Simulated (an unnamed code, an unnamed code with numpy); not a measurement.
# Strain and the band edges of ZnO, part 2 of 2

What does a small strain do to the gap and valleys of ZnO? The cell was relaxed beforehand at this level; its volume lies 0.6 % under that of the starting entry.

unnamed code; DFT PBEsol, scalar-relativistic, plane waves, PAW; PAW set soft_1.

So far. Step 5 (Strained cell: uniform, -0.5 %): The pressure is 2.14 GPa.

## 8. Strained cell: along z, +0.5 %

A stretch along z gives the potentials and stresses for that axis.

The cell differs from the one that the last finished run ended in (a 5.490 → 5.517 Å, c 3.241 → 3.257 Å).

Input file input.yaml:

```yaml
crystal:
  lattice:
    - [5.5171567181, 0.0, 0.0]
    - [0.0, 5.5171567181, 0.0]
    - [0.0, 0.0, 3.2568122843]
  atoms:
    - { symbol: Zn, position: [0.1819376751, 0.1819376751, 0.5] }
    - { symbol: Zn, position: [0.8180623249, 0.8180623249, 0.5] }
    - { symbol: Zn, position: [0.6819376751, 0.3180623249, 0.0] }
    - { symbol: Zn, position: [0.3180623249, 0.6819376751, 0.0] }
    - { symbol: O, position: [0.818154031, 0.181845969, 0.5] }
    - { symbol: O, position: [0.181845969, 0.818154031, 0.5] }
    - { symbol: O, position: [0.681845969, 0.681845969, 0.0] }
    - { symbol: O, position: [0.318154031, 0.318154031, 0.0] }
kpoints:
  mp_grid: { grid: [4, 4, 6] }
hamiltonian:
  xc: pbesol
  pseudopotentials: { kind: paw, paw: { folder: soft_1 }, xc_functional: pbe }
scf:
  occupations: { method: gaussian, width: 0.01 }
  n_extra_bands: 9
output:
  forces: true
  stress: true
  eigenvalues: true
  eigenstates: { kpoints: [[0.0, 0.0, 0.0], [0.0, 0.0, 0.0]] }
  write_potential: true
  volumetric_format: npy
basis:
  ecutwfc: 600.0
relax:
  adjacent_minimum: "off"
  f_tol: 0.002
  max_steps: 30
```

The run is started by

```bash
> dft run input.yaml --threads 4 --pin off --max-ram 16384MiB --backend cpu --events-out ev --progress --plain --runs-dir out
```

Numbers of over 12 decimals in the logs are rounded to 6 here.

The log of the run:

```text
[...]
Crystal: 8 atoms, lattice volume = 99.134 Å³
Basis set: ecut = 600 eV, 3309 PW (Γ), exchange–correlation on 90×90×54 points (8 copies of the dense FFT grid, shifted against one another)
Bands: 45, of which v1, the nominal top of the filled ones, is band 36 counted from 1 (35 counted from 0)
Symmetry: 16 space group operations
[...]
atoms:
    - { symbol: Zn, position: [0.182176, 0.182176, 0.500000] }
    - { symbol: Zn, position: [0.817824, 0.817824, 0.500000] }
    - { symbol: Zn, position: [0.682176, 0.317824, 0.0] }
    - { symbol: Zn, position: [0.317824, 0.682176, 0.0] }
    - { symbol: O, position: [0.817716, 0.182284, 0.500000] }
    - { symbol: O, position: [0.182284, 0.817716, 0.500000] }
    - { symbol: O, position: [0.682284, 0.682284, 0.0] }
    - { symbol: O, position: [0.317716, 0.317716, 0.0] }
[key lines of the parts left out:]
SCF converged after 4 iterations
Free energy (F): -15368.311261 eV
Fermi energy:    6.942448 eV
P = ⅓ Tr σ = -0.7837 GPa (-7.837 kbar)
```

Elapsed: 11 s, on 4 threads of Arm Neoverse V2, shared host; peak memory 0.57 GiB; 41 s of CPU time.

From the run's Fermi level; bands 1 to 36 are filled. Levels at the listed points:

```csv
k1,k2,k3,band 34 (eV),band 35 (eV),band 36 (eV),band 37 (eV),band 38 (eV),band 39 (eV)
0,0,0,-0.5368,-0.5368,-0.3527,0.3527,4.839,4.839
0,0,0,-0.5368,-0.5368,-0.3527,0.3527,4.839,4.839
```

## 9. Strained cell: along z, -0.5 %

The opposite sign, so that central differences cancel the even orders.

The cell differs from the one that the last finished run ended in (c 3.257 → 3.224 Å).

input.yaml: that of step 8 with these lines changed.

```diff
@@ -4,3 +4,3 @@
     - [0.0, 5.5171567181, 0.0]
-    - [0.0, 0.0, 3.2568122843]
+    - [0.0, 0.0, 3.224406192]
   atoms:
```

The log of the run:

```text
[...]
Crystal: 8 atoms, lattice volume = 98.148 Å³
Basis set: ecut = 600 eV, 3277 PW (Γ), exchange–correlation on 90×90×54 points (8 copies of the dense FFT grid, shifted against one another)
Bands: 45, of which v1, the nominal top of the filled ones, is band 36 counted from 1 (35 counted from 0)
Symmetry: 16 space group operations
[...]
atoms:
    - { symbol: Zn, position: [0.181702, 0.181702, 0.5] }
    - { symbol: Zn, position: [0.818298, 0.818298, 0.5] }
    - { symbol: Zn, position: [0.681702, 0.318298, 0] }
    - { symbol: Zn, position: [0.318298, 0.681702, 0] }
    - { symbol: O, position: [0.818570, 0.181430, 0.5] }
    - { symbol: O, position: [0.181430, 0.818570, 0.5] }
    - { symbol: O, position: [0.681430, 0.681430, 0] }
    - { symbol: O, position: [0.318570, 0.318570, 0] }
[key lines of the parts left out:]
SCF converged after 3 iterations
Free energy (F): -15368.311153 eV
Fermi energy:    7.112565 eV
P = ⅓ Tr σ = 0.8028 GPa (8.028 kbar)
```

Wall time 10 s (4 threads); peak memory 0.57 GiB.

From the run's Fermi level; bands 1 to 36 are filled. Levels at the listed points:

```csv
k1,k2,k3,band 34 (eV),band 35 (eV),band 36 (eV),band 37 (eV),band 38 (eV),band 39 (eV)
0,0,0,-0.572,-0.572,-0.3473,0.3473,4.877,4.877
0,0,0,-0.572,-0.572,-0.3473,0.3473,4.877,4.877
```

## 10. Deformation potentials

Levels of different cells share no zero. Differences between bands need none; single edges are taken against the potential at the nuclei.

This step: DFT PBEsol, scalar-relativistic, plane waves, PAW; PAW set soft_1 (unnamed code with numpy post-processing).

Numbers from this step:

```
modulus for uniform scaling (Voigt)     : 137.7 GPa
conduction volume potential             : -3.371 eV, from the electrostatic potential at the nuclei
valence volume potential                : -2.542 eV, from the electrostatic potential at the nuclei
longitudinal constants                  : 154.5, 154.5, 232.9 GPa, along x, y and z of the run's Cartesian frame, ions relaxed
effective acoustic potentials           : 3.52, 3.64 eV, electrons and holes, as the scattering model takes them: the volume part, with a shear part where a uniaxial potential or b and d were obtained; below cubic symmetry the r.m.s. over the strain directions that were run, each counted once
bulk modulus                            : 129.3 GPa
volume deformation potential of the gap : -0.829 eV, dE_gap/dlnV
pressure coefficient of the gap         : 12.4 meV/GPa
```

Central differences at +-0.005; hydro per unit volume strain; mean over a degenerate set; potential at the nuclei: smooth potential under a Gaussian of 0.2 Å, mean over atoms; neither reference gives absolute potentials. Deformation, by row:

```csv
strain,band,point,kx (Å⁻¹),ky (Å⁻¹),kz (Å⁻¹),"dE/d(strain), from the electrostatic potential at the nuclei (eV)",the same from the deepest semicore band (eV),lowest branch less the mean (eV),highest branch less the mean (eV)
hydro,conduction,Γ,0,0,0,-3.371,-,-,-
hydro,valence,Γ,0,0,0,-2.542,-,-,-
xx,conduction,Γ,0,0,0,-3.106,-,-,-
xx,valence,Γ,0,0,0,-1.335,-,-,-
zz,conduction,Γ,0,0,0,-3.894,-,-,-
zz,valence,Γ,0,0,0,-4.979,-,-,-
```

One per cent more volume, by uniform scaling, moves the gap of 0.70 eV by -8 meV.

## 11. What came out

```yaml
modulus_for_uniform_scaling_voigt: 137.7 GPa
conduction_volume_potential: -3.371 eV, from the electrostatic potential at the nuclei
valence_volume_potential: -2.542 eV, from the electrostatic potential at the nuclei
longitudinal_constants: 154.5, 154.5, 232.9 GPa, along x, y and z of the run's Cartesian frame, ions relaxed
effective_acoustic_potentials: 3.52, 3.64 eV, electrons and holes, as the scattering model takes them: the volume part, with a shear part where a uniaxial potential or b and d were obtained; below cubic symmetry the r.m.s. over the strain directions that were run, each counted once
bulk_modulus: 129.3 GPa
volume_deformation_potential_of_the_gap: -0.829 eV, dE_gap/dlnV
pressure_coefficient_of_the_gap: 12.4 meV/GPa
```

What this shows: The gap changes by -0.83 eV per unit of uniform volume strain, and by 12 meV per GPa of hydrostatic pressure. Uniform shrinking of the cell opens the gap. Pressure strains the axes unevenly, so the pressure coefficient follows from the strain along each axis and is not the volume potential over the bulk modulus. Differences between bands need no reference. Shifts of a single edge depend on the reference, and the one used here is not absolute. The PAW files were made for PBE, whichever functional acts on the valence electrons. Below cubic symmetry pressure strains the axes unequally, so the pressure coefficient is built from the potentials along the axes and differs from −a/B.

[Launcher and loader lines and one remark on files are left out of these logs.]

[Logs are printed without paths, hosts, clocks, repeated set-up lines and the standing remarks that a program may print on its own settings, such as how far it seeks lower states.]

[Hosts, paths, dates, database ids (printed as entryN), source tags and the programs' standing remarks are cut or masked in the printed files.]
